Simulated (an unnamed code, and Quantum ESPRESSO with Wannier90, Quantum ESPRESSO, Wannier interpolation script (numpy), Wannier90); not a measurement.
# YTl: Hall conductivities by two programs

The same cell of YTl goes through two programs. Which numbers are robust?

Calculated with the unnamed code, and Quantum ESPRESSO with Wannier90; PBE, plane waves, spinors with spin–orbit coupling; Wannier interpolation.

## Step 1: Starting point

It takes space group Pm-3m (No. 221, cubic). Conventional cell: a = 3.751 Å, b = 3.751 Å, c = 3.751 Å, α = 90.00°, β = 90.00°, γ = 90.00°. Y has 8 Tl at 3.25 Å nearest. Nearest to Tl lie 8 Y at 3.25 Å. Farther neighbours are not listed.

The cell is taken from the Crystallography Open Database. 

## Step 2: SCF on spinors, the unnamed code

Without spin–orbit coupling the spin Hall conductivity of a non-magnetic crystal vanishes, so the run uses two-component states. It also sets the energy scale for the windows of the Wannier step. A path through the zone is solved too, as a test for the model.

input.yaml

```yaml
crystal:
  lattice:
    - [3.751, 0.0, 0.0]
    - [0.0, 3.751, 0.0]
    - [0.0, 0.0, 3.751]
  atoms:
    - { symbol: "Y", position: [0.5, 0.5, 0.5] }
    - { symbol: Tl, position: [0.0, 0.0, 0.0] }
kpoints:
  mp_grid: { grid: [6, 6, 6] }
  band_path:
    path:
      - [0.0, 0.0, 0.0]
      - [0.0, 0.5, 0.0]
      - [0.5, 0.5, 0.0]
      - [0.0, 0.0, 0.0]
      - [0.5, 0.5, 0.5]
      - [0.0, 0.5, 0.0]
    npoints: 15
scf:
  occupations: { method: fermi_dirac, width: 0.05 }
  n_extra_bands: 22
  max_iter: 120
hamiltonian:
  xc: pbe
magnetization:
  noncollinear: true
  spin_orbit: true
output:
  write_bands: true
  eigenvalues: true
checkpoint:
  write: ck
```

The run is started by

```console
$ dft run input.yaml --threads 2 --pin off --max-ram 6144MiB --backend cpu --events-out ev --progress --plain --runs-dir out
```

Numbers of over 12 decimals in the logs are rounded to 6 here.

The log of the run:

```text
scf.n_extra_bands = 22 over 24 filled bands (N_el = 24.0): the run solves 46 bands
Engine: dft, aarch64-unknown-linux-gnu
Pseudopotentials: kind: paw_fr
Pseudopotential: Y, paw_fr, valence charge 11, recommended cutoff 420 eV (normal), Y.paw#standard-fr
Pseudopotential: Tl, paw_fr, valence charge 13, recommended cutoff 420 eV (normal), Tl.paw#standard-fr
Functional definition: PBE
[...]
k-point 0: bands = [... 20 lower, 11.9631, 11.9631, 11.9631, 11.9631, 14.0370, 14.0370, 15.5571, 15.5571, ... 18 higher]
  k-point 1: bands = [... 20 lower, 11.3203, 11.3203, 11.9919, 11.9919, 13.4961, 13.4961, 14.1958, 14.1958, ... 18 higher]
  k-point 2: bands = [... 20 lower, 9.2749, 9.2749, 12.0532, 12.0532, 12.7734, 12.7734, 13.2236, 13.2236, ... 18 higher]
  k-point 19: bands = [... 20 lower, 9.0439, 9.0439, 9.8126, 9.8126, 9.8126, 9.8126, 16.2830, 16.2830, ... 18 higher]
[key lines of the parts left out:]
SCF converged after 7 iterations
Magnetization: |M| = 0.0000 μB,  M = (+0.0000, +0.0000, +0.0000) μB
Free energy (F): -15330.198847 eV
Fermi energy:    12.053216 eV
```

Elapsed: 12 s, on 2 threads of Arm Neoverse V2, shared host; peak memory 0.47 GiB; 24 s of CPU time.

Numbers from this step:

| Item | Value |
| --- | --- |
| Fermi energy | 12.05 eV |

The run, held to time reversal, converged; its Fermi energy lies at 12.05 eV on this program's zero.

## Step 3: Overlaps and projections

The dense sums are done on a tight-binding model made from this coarse mesh. The frozen window covers the Fermi energy, where the model has to be best; the outer window reaches high to give the trial orbitals states to project on.

Trial orbitals: Y 5s, Y 5p, Y 4d, Tl 6s and Tl 6p (26 spinor functions). The windows are counted from the Fermi energy of the run before: outer to 28.1 eV above it, frozen to 3.0 eV.

input.yaml, the sections that differ from step 2:

```yaml
kpoints:
  mp_grid: { grid: [6, 6, 6] }
checkpoint:
  read: ck
output:
  wannier:
    kmesh: [4, 4, 4]
    projections:
      - { species: "Y", l: s, shell: 5 }
      - { species: "Y", l: p, shell: 5 }
      - { species: "Y", l: d, shell: 4 }
      - { species: Tl, l: s, shell: 6 }
      - { species: Tl, l: p, shell: 6 }
    seedname: w
    disentanglement:
      window: [2.99, 40.12]
      frozen_window: [2.99, 15.05]
      conv_tol: 1.0e-07
      mix: 0.5
    minimise: true
    conv_tol: 1.0e-05
    max_iter: 1500
    write_tb: true
# crystal, scf, hamiltonian, magnetization: as in step 2
```

The log of the run:

```text
Y: the file doesn't list 5p, so it is added from the neutral free atom; the dataset's partial waves leave at most 1.2e-3 of an orbital's norm unspanned inside its sphere
[...]
Crystal: 2 atoms, lattice volume = 52.777 Å³
Basis set: ecut = 420 eV, 1021 PW (Γ)
Bands: 46, of which v1, the nominal top of the filled ones, is band 24 counted from 1 (23 counted from 0)
[...]
WARN: <dir> 3882 periodic images of 3302 elements of H(R) lie 4.88e-4 to 1.95e-3 Å beyond their element's nearest image, near the 9.77e-4 Å window within which an element is shared among its images; whether they share it moves the interpolated H(k) by 9.1e-2 eV (Frobenius norm, root mean square over the Brillouin zone); at the model's own mesh points H(k) does not change
[key lines of the parts left out:]
SCF converged after 3 iterations
Magnetization: |M| = 0.0000 μB,  M = (+0.0000, +0.0000, +0.0000) μB
Free energy (F): -15330.198847 eV
Fermi energy:    12.053239 eV
```

Run time: 25 s. Hardware: 2 threads; peak memory 0.65 GiB.

This step gave:

```
gauge-invariant spread                         : 35.04 Å²
total spread                                   : 44.24 Å²
line searches of the spread                    : 63
subspace iterations                            : 99
mean miss of frozen states between mesh points : 0.008926 eV
```

The run warns that some states missed the solver's threshold; the test on the path below shows whether that reached the model.

## Step 4: Berry-phase sums

Now the model is summed over the zone. Several meshes show the convergence; the finer ones use the symmetry of the state to skip equivalent points.

A script picks the subspace from the projections, lowers the spread by a short descent, and takes spin and orbital operators from the orthonormalised projections. Pairs of states closer than 0.02 eV are damped in the spin and orbital sums (the key broadening serves the optics alone). Meshes are rounded to multiples of the Wannier mesh, and the results are averaged over the point group, which imposes its zeros and equalities. The tops of the windows are set anew from the energies on the Wannier mesh. The key l_leaves_out drops the listed p shells from the orbital operator. 

berry.in

```
seed = w
model = projections
fermi_energy = 12.05322
temperature = 100
threads = 2
electrons = 6
meshes = 28 28 28  56 56 56  84 84 84
reduce_mesh = true
outer_window = 2.99 39.97
frozen_window = 2.99 15.05
subspace_iterations = 15
spread_steps = 150
start = atomic
l_leaves_out = 2  # p shells of the metals
broadening = 0.2
bands_file = bands.tsv
path = 0 0 0  0 0.5 0  0.5 0.5 0  0 0 0  0.5 0.5 0.5  0 0.5 0
check_window = 1.5
```

The run is started by

```console
$ python berry.py berry.in
```

The log of the run:

```text
Wannier interpolation of Berry-phase quantities

 bands 82, functions 26, k-points 64 (4 4 4), neighbours 6
 states in the outer window: 56 to 62; frozen: 8 to 12
 subspace: Omega_I = 34.8729 A^2 after 15 iterations; least singular value of the projections 1.01e-01; spread descent 29 steps; share on the trial orbitals 0.9834
 total spread 56.6009 A^2
   n      centre (A)                     spread (A^2)
   1    1.8755    1.8755    1.8755     2.4221
   2    1.8755    1.8755    1.8755     2.4221
   3    1.8755    1.8755    1.8755     2.9998
   4    1.8755    1.8755    1.8755     2.9998
   5    1.8755    1.8755    1.8755     2.9993
   6    1.8755    1.8755    1.8755     2.9993
[...]
sums are averaged over 96 operations of the point group (48 with time reversal)
 Fermi level of the model for 6 electrons at 100 K: 12.0770 eV (+24 meV from the typed one)

 bands on the path within 1.5 eV of the Fermi level: miss against the run's own, r.m.s. 19.8 meV, largest 75 meV (704 levels)
 model ready after 5 s

 anomalous Hall conductivity at the Fermi level (S/cm)
   mesh            T = 0: yz          zx          xy    |  T: yz          zx          xy       seconds   points summed
   28   28   28          0.0         0.0         0.0  |         0.0         0.0         0.0      11.6     21952
   56   56   56          0.0         0.0         0.0  |         0.0         0.0         0.0       4.1      7680
   84   84   84          0.0         0.0         0.0  |         0.0         0.0         0.0       9.7     18304
 mesh 28 28 28: spin Hall z:xy x:yz y:zx      36.3      36.3      36.3; orbital    2165.8    2165.8    2165.8; Nernst   0.000   0.000   0.000
 mesh 56 56 56: spin Hall z:xy x:yz y:zx      37.7      37.7      37.7; orbital    2167.0    2167.0    2167.0; Nernst   0.000   0.000   0.000
 mesh 84 84 84: spin Hall z:xy x:yz y:zx      36.1      36.1      36.1; orbital    2166.3    2166.3    2166.3; Nernst   0.000   0.000   0.000
 largest part removed by the averaging on the shifted mesh 28 28 28 (noise of model and mesh): ahc 0, shc 1, ohc 9

 at the Fermi level, T = 100 K: states below 5.999, density of states 1.572 /eV a cell
[...]
plasma energies xx yy zz (eV):    3.599    3.599    3.599
[...]
spin Hall conductivity ((hbar/e) S/cm); rows current, columns field
   x         0.0        0.0        0.0
             0.0        0.0       36.1
             0.0      -36.1        0.0
   y         0.0        0.0      -36.1
             0.0        0.0        0.0
            36.1        0.0        0.0
   z         0.0       36.1        0.0
           -36.1        0.0        0.0
             0.0        0.0        0.0
 orbital (atom-centred) Hall conductivity ((hbar/e) S/cm); rows current, columns field
   x         0.0        0.0        0.0
             0.0        0.0     2166.3
             0.0    -2166.3        0.0
   y         0.0        0.0    -2166.3
             0.0        0.0        0.0
          2166.3        0.0        0.0
   z         0.0     2166.3        0.0
         -2166.3        0.0        0.0
             0.0        0.0        0.0
[...]
done after 31 s
```

Elapsed: 31 s, on 2 threads; peak memory 0.25 GiB.

Counting electrons on the dense mesh moves the Fermi energy by +24 meV from the typed one; the mesh and smearing of the self-consistent run and the miss of the model all enter. All sums of the script use the moved value.

The model follows the run's bands within 1.5 eV of the Fermi energy to 20 meV r.m.s. and 75 meV at worst, inside the 50 and 400 meV that were set as limits.

On the meshes from coarse to fine the spin Hall component z:xy at 100 K reads 36, 38 and 36 (hbar/e) S/cm. The last step changes it by about 4 %.

T = 100 K, mesh [84, 84, 84]. Table of spin Hall conductivity, z:xy = x:yz = y:zx by shift of the Fermi energy, zero at the neutral filling:

```csv
shift of the Fermi energy (eV),"spin Hall conductivity, z:xy = x:yz = y:zx ((hbar/e) S/cm)"
-1.50,-58.3
-1.35,29.6
-1.20,155
-1.05,183
-0.95,190
-0.80,188
-0.65,160
-0.50,95.6
-0.35,-23.6
-0.20,-131
-0.05,4.3
0.00,36.1
0.05,66
0.20,181
0.35,74.2
0.50,-57.2
0.65,-168
0.80,-278
0.95,-696
1.05,-337
1.20,111
1.35,133
1.50,-59.3
```

## Step 5: SCF on spinors, Quantum ESPRESSO

The second program starts from the same cell.

scf.in

```
&control
  calculation = 'scf', prefix = 'w', outdir = './tmp', pseudo_dir = './pseudo'
/
&system
  ibrav = 0, nat = 2, ntyp = 2
  ecutwfc = 61
  occupations = 'smearing', smearing = 'fd', degauss = 0.003675
  nbnd = 47
  noncolin = .true., lspinorb = .true.
/
&electrons
  conv_thr = 1e-09, mixing_beta = 0.4, mixing_mode = 'plain', electron_maxstep = 100
/
CELL_PARAMETERS angstrom
 3.75100000 0.00000000 0.00000000
 0.00000000 3.75100000 0.00000000
 0.00000000 0.00000000 3.75100000
ATOMIC_SPECIES
 Y 1.0 Y.upf
 Tl 1.0 Tl.upf
ATOMIC_POSITIONS crystal
 Y 0.50000000 0.50000000 0.50000000
 Tl 0.00000000 0.00000000 0.00000000
K_POINTS automatic
 6 6 6 0 0 0
```

The run is started by

```console
$ OMP_NUM_THREADS=1 mpirun -n 2 pw.x -nk 2 -in scf.in > scf.out
```

The log of the run:

```text
[excerpt: banner, timings and solver notes left out]
Program PWSCF v.7.5 starts
     bravais-lattice index     =            0
     lattice parameter (alat)  =       7.0884  a.u.
     unit-cell volume          =     356.1540 (a.u.)^3
     number of atoms/cell      =            2
     number of atomic types    =            2
     number of electrons       =        24.00
     number of Kohn-Sham states=           47
[...]
Called by electrons:
     Called by c_bands:
     Called by *egterg:
     Called by h_psi:
     General routines
     Parallel routines
=------------------------------------------------------------------------------=
   JOB DONE.
=------------------------------------------------------------------------------=
=------------------------------------------------------------------------------=
   JOB DONE.
=------------------------------------------------------------------------------=
[key lines of the parts left out:]
!    total energy              =    -202.98389527 Ry
the Fermi energy is    12.3999 ev
convergence has been achieved in   8 iterations
```

This step gave:

* Fermi energy: 12.40 eV

The run, held to time reversal, converged; its Fermi energy lies at 12.40 eV on this program's zero.

## Step 6: States on the Wannier mesh

This interface needs every point of a uniform mesh, without symmetry, and many empty states for the outer window.

nscf.in

```
&control
  calculation = 'nscf', prefix = 'w', outdir = './tmp', pseudo_dir = './pseudo', verbosity = 'low'
/
&system
  ibrav = 0, nat = 2, ntyp = 2
  ecutwfc = 61
  occupations = 'smearing', smearing = 'fd', degauss = 0.003675
  nbnd = 72
  noncolin = .true., lspinorb = .true.
  nosym = .true., noinv = .true.
/
&electrons
  conv_thr = 1e-09, mixing_beta = 0.4, mixing_mode = 'plain', electron_maxstep = 100, diago_full_acc = .true.
/
CELL_PARAMETERS angstrom
 3.75100000 0.00000000 0.00000000
 0.00000000 3.75100000 0.00000000
 0.00000000 0.00000000 3.75100000
ATOMIC_SPECIES
 Y 1.0 Y.upf
 Tl 1.0 Tl.upf
ATOMIC_POSITIONS crystal
 Y 0.50000000 0.50000000 0.50000000
 Tl 0.00000000 0.00000000 0.00000000
K_POINTS crystal
64
 0.0000000000 0.0000000000 0.0000000000 0.01562500
 0.0000000000 0.0000000000 0.2500000000 0.01562500
 0.0000000000 0.0000000000 0.5000000000 0.01562500
 ... (the rest of the uniform mesh)
```

The run is started by

```console
$ OMP_NUM_THREADS=1 mpirun -n 2 pw.x -nk 2 -in nscf.in > nscf.out
```

The log of the run:

```text
[excerpt: banner, timings and solver notes left out]
[banner, memory and clock lines left out]
     bravais-lattice index     =            0
     lattice parameter (alat)  =       7.0884  a.u.
     unit-cell volume          =     356.1540 (a.u.)^3
     number of atoms/cell      =            2
     number of atomic types    =            2
     number of electrons       =        24.00
     number of Kohn-Sham states=           72
     kinetic-energy cutoff     =      61.0000  Ry
     charge density cutoff     =     244.0000  Ry
[...]
17.9907  17.9907  18.3254  18.3254  20.3515  20.3515  22.3793  22.3793
    22.5632  22.5632  25.0654  25.0654  25.6161  25.6161  25.6833  25.6833
    26.1828  26.1828  30.0205  30.0205  30.4186  30.4186  30.6329  30.6329
    31.5644  31.5644  32.0304  32.0304  32.0648  32.0648  33.5618  33.5618
    36.8383  36.8383  36.8820  36.8820  38.7294  38.7294  39.0499  39.0499
     the Fermi energy is    12.2853 ev
     (compare with:    12.3999 eV, computed in scf)
     XML data file, pseudopotentials, collected wavefunctions
```

## Step 7: The interface to Wannier90

Overlaps between neighbouring points give spreads and the position operator; the spin matrices serve the spin current.

pw2wan.in

```
&inputpp
  outdir = './tmp', prefix = 'w', seedname = 'w'
  write_mmn = .true., write_amn = .true., write_spn = .true., spn_formatted = .true.
/
```

The run is started by

```console
$ OMP_NUM_THREADS=1 mpirun -n 2 pw2wannier90.x -in pw2wan.in > pw2wannier90.out
```

The log of the run:

```text
[excerpt: banner, timings and solver notes left out]
[banner, memory and clock lines left out]
     Reading nscf_save data
     ./tmp/w.save/
     IMPORTANT: XC functional enforced from input :
     Exchange-correlation= PBE
                           (   1   4   3   4   0   0   0)
     Any further DFT definition will be discarded
     Please, verify this is what you really want
     Reading collected, re-writing distributed wavefunctions
      Spin CASE ( non-collinear )
  Wannier mode is: standalone
  -----------------
  *** Reading nnkp
  -----------------
[...]
0.500000    0.500000    0.500000  1  1  1    1.000000
[... cut ...]
  *** Compute  A projections
  Number of local k points =       64
  AMN calculated
  ---------------
  *** Compute  M
  ---------------
  Number of local k points =       64
  MMN calculated
  ------------------
  *** Compute  Spin
  ------------------
  Number of local k points =       64
  SPIN calculated
  *** Orbital terms are not computed
  *** SHC terms are not computed
  ----------------
  *** Write bands
  ----------------
  *** Plot info is not printed
  *** Parity info is not printed
  ------------
  *** Stop pp
  ------------
     Internal routines:
     Internal routines:
```

## Step 8: Wannier90

The subspace is chosen for smoothness across the zone with the frozen states kept; with no localisation steps the functions are the projections of the trial orbitals on that subspace.

w.win

```
num_wann = 26
num_bands = 54
exclude_bands = 1-18
dis_win_max = 37.52
dis_froz_max = 15.4
dis_num_iter = 100
dis_conv_tol = 1e-7
dis_mix_ratio = 0.8
num_iter = 0
conv_tol = 1e-6
conv_window = 4
num_print_cycles = 50
guiding_centres = true
spinors = true
spn_formatted = true
write_u_matrices = true
begin projections
f=0.500000,0.500000,0.500000:s;p;d
f=0.000000,0.000000,0.000000:s;p
end projections
begin unit_cell_cart
ang
 3.75100000 0.00000000 0.00000000
 0.00000000 3.75100000 0.00000000
 0.00000000 0.00000000 3.75100000
end unit_cell_cart
begin atoms_frac
Y 0.50000000 0.50000000 0.50000000
Tl 0.00000000 0.00000000 0.00000000
end atoms_frac
mp_grid = 4 4 4
begin kpoints
 0.0000000000 0.0000000000 0.0000000000
 0.0000000000 0.0000000000 0.2500000000
 0.0000000000 0.0000000000 0.5000000000
 ... (the rest of the uniform mesh)
end kpoints
```

The run is started by

```console
$ OMP_NUM_THREADS=1 mpirun -n 2 wannier90.x w > wannier90.out
```

The log of the run:

```text
[excerpt: banners, tables of k-points and intermediate centres left out]
                                    SYSTEM
                                    ------
                              Lattice Vectors (Ang)
                    a_1     3.751000   0.000000   0.000000
                    a_2     0.000000   3.751000   0.000000
                    a_3     0.000000   0.000000   3.751000
                   Unit Cell Volume:      52.77657  (Ang^3)
                        Reciprocal-Space Vectors (Ang^-1)
                    b_1     1.675069   0.000000   0.000000
[...]
 All done: wannier90 exiting
```

Read from the output:

```yaml
gauge_invariant_spread: 36.37 Å²
diagonal_spread: 8.19e-4 Å²
off_diagonal_spread: 23.19 Å²
total_spread: 59.55 Å²
```

Interpolated by postw90 (geninterp) along a path through the zone, the model misses the run's bands near the Fermi energy by 27 meV r.m.s. (81 meV at most).

(Continued in part 2 of 2.)

[Logs and program files are shortened in this print: banners, set-up blocks, solver, clock and traceback lines can be left out without a mark of their own.]

[Logs are printed without paths, hosts, clocks, repeated set-up lines and the standing remarks that a program may print on its own settings, such as how far it seeks lower states.]

[Hosts, paths, dates, database ids (printed as entryN), source tags and the programs' standing remarks are cut or masked in the printed files.]

[Where a cell is said to come from a database of computed structures, the database is the Materials Project.]

[Lattice constants of own cells that a recipe calls measured were typed without a cited source.]
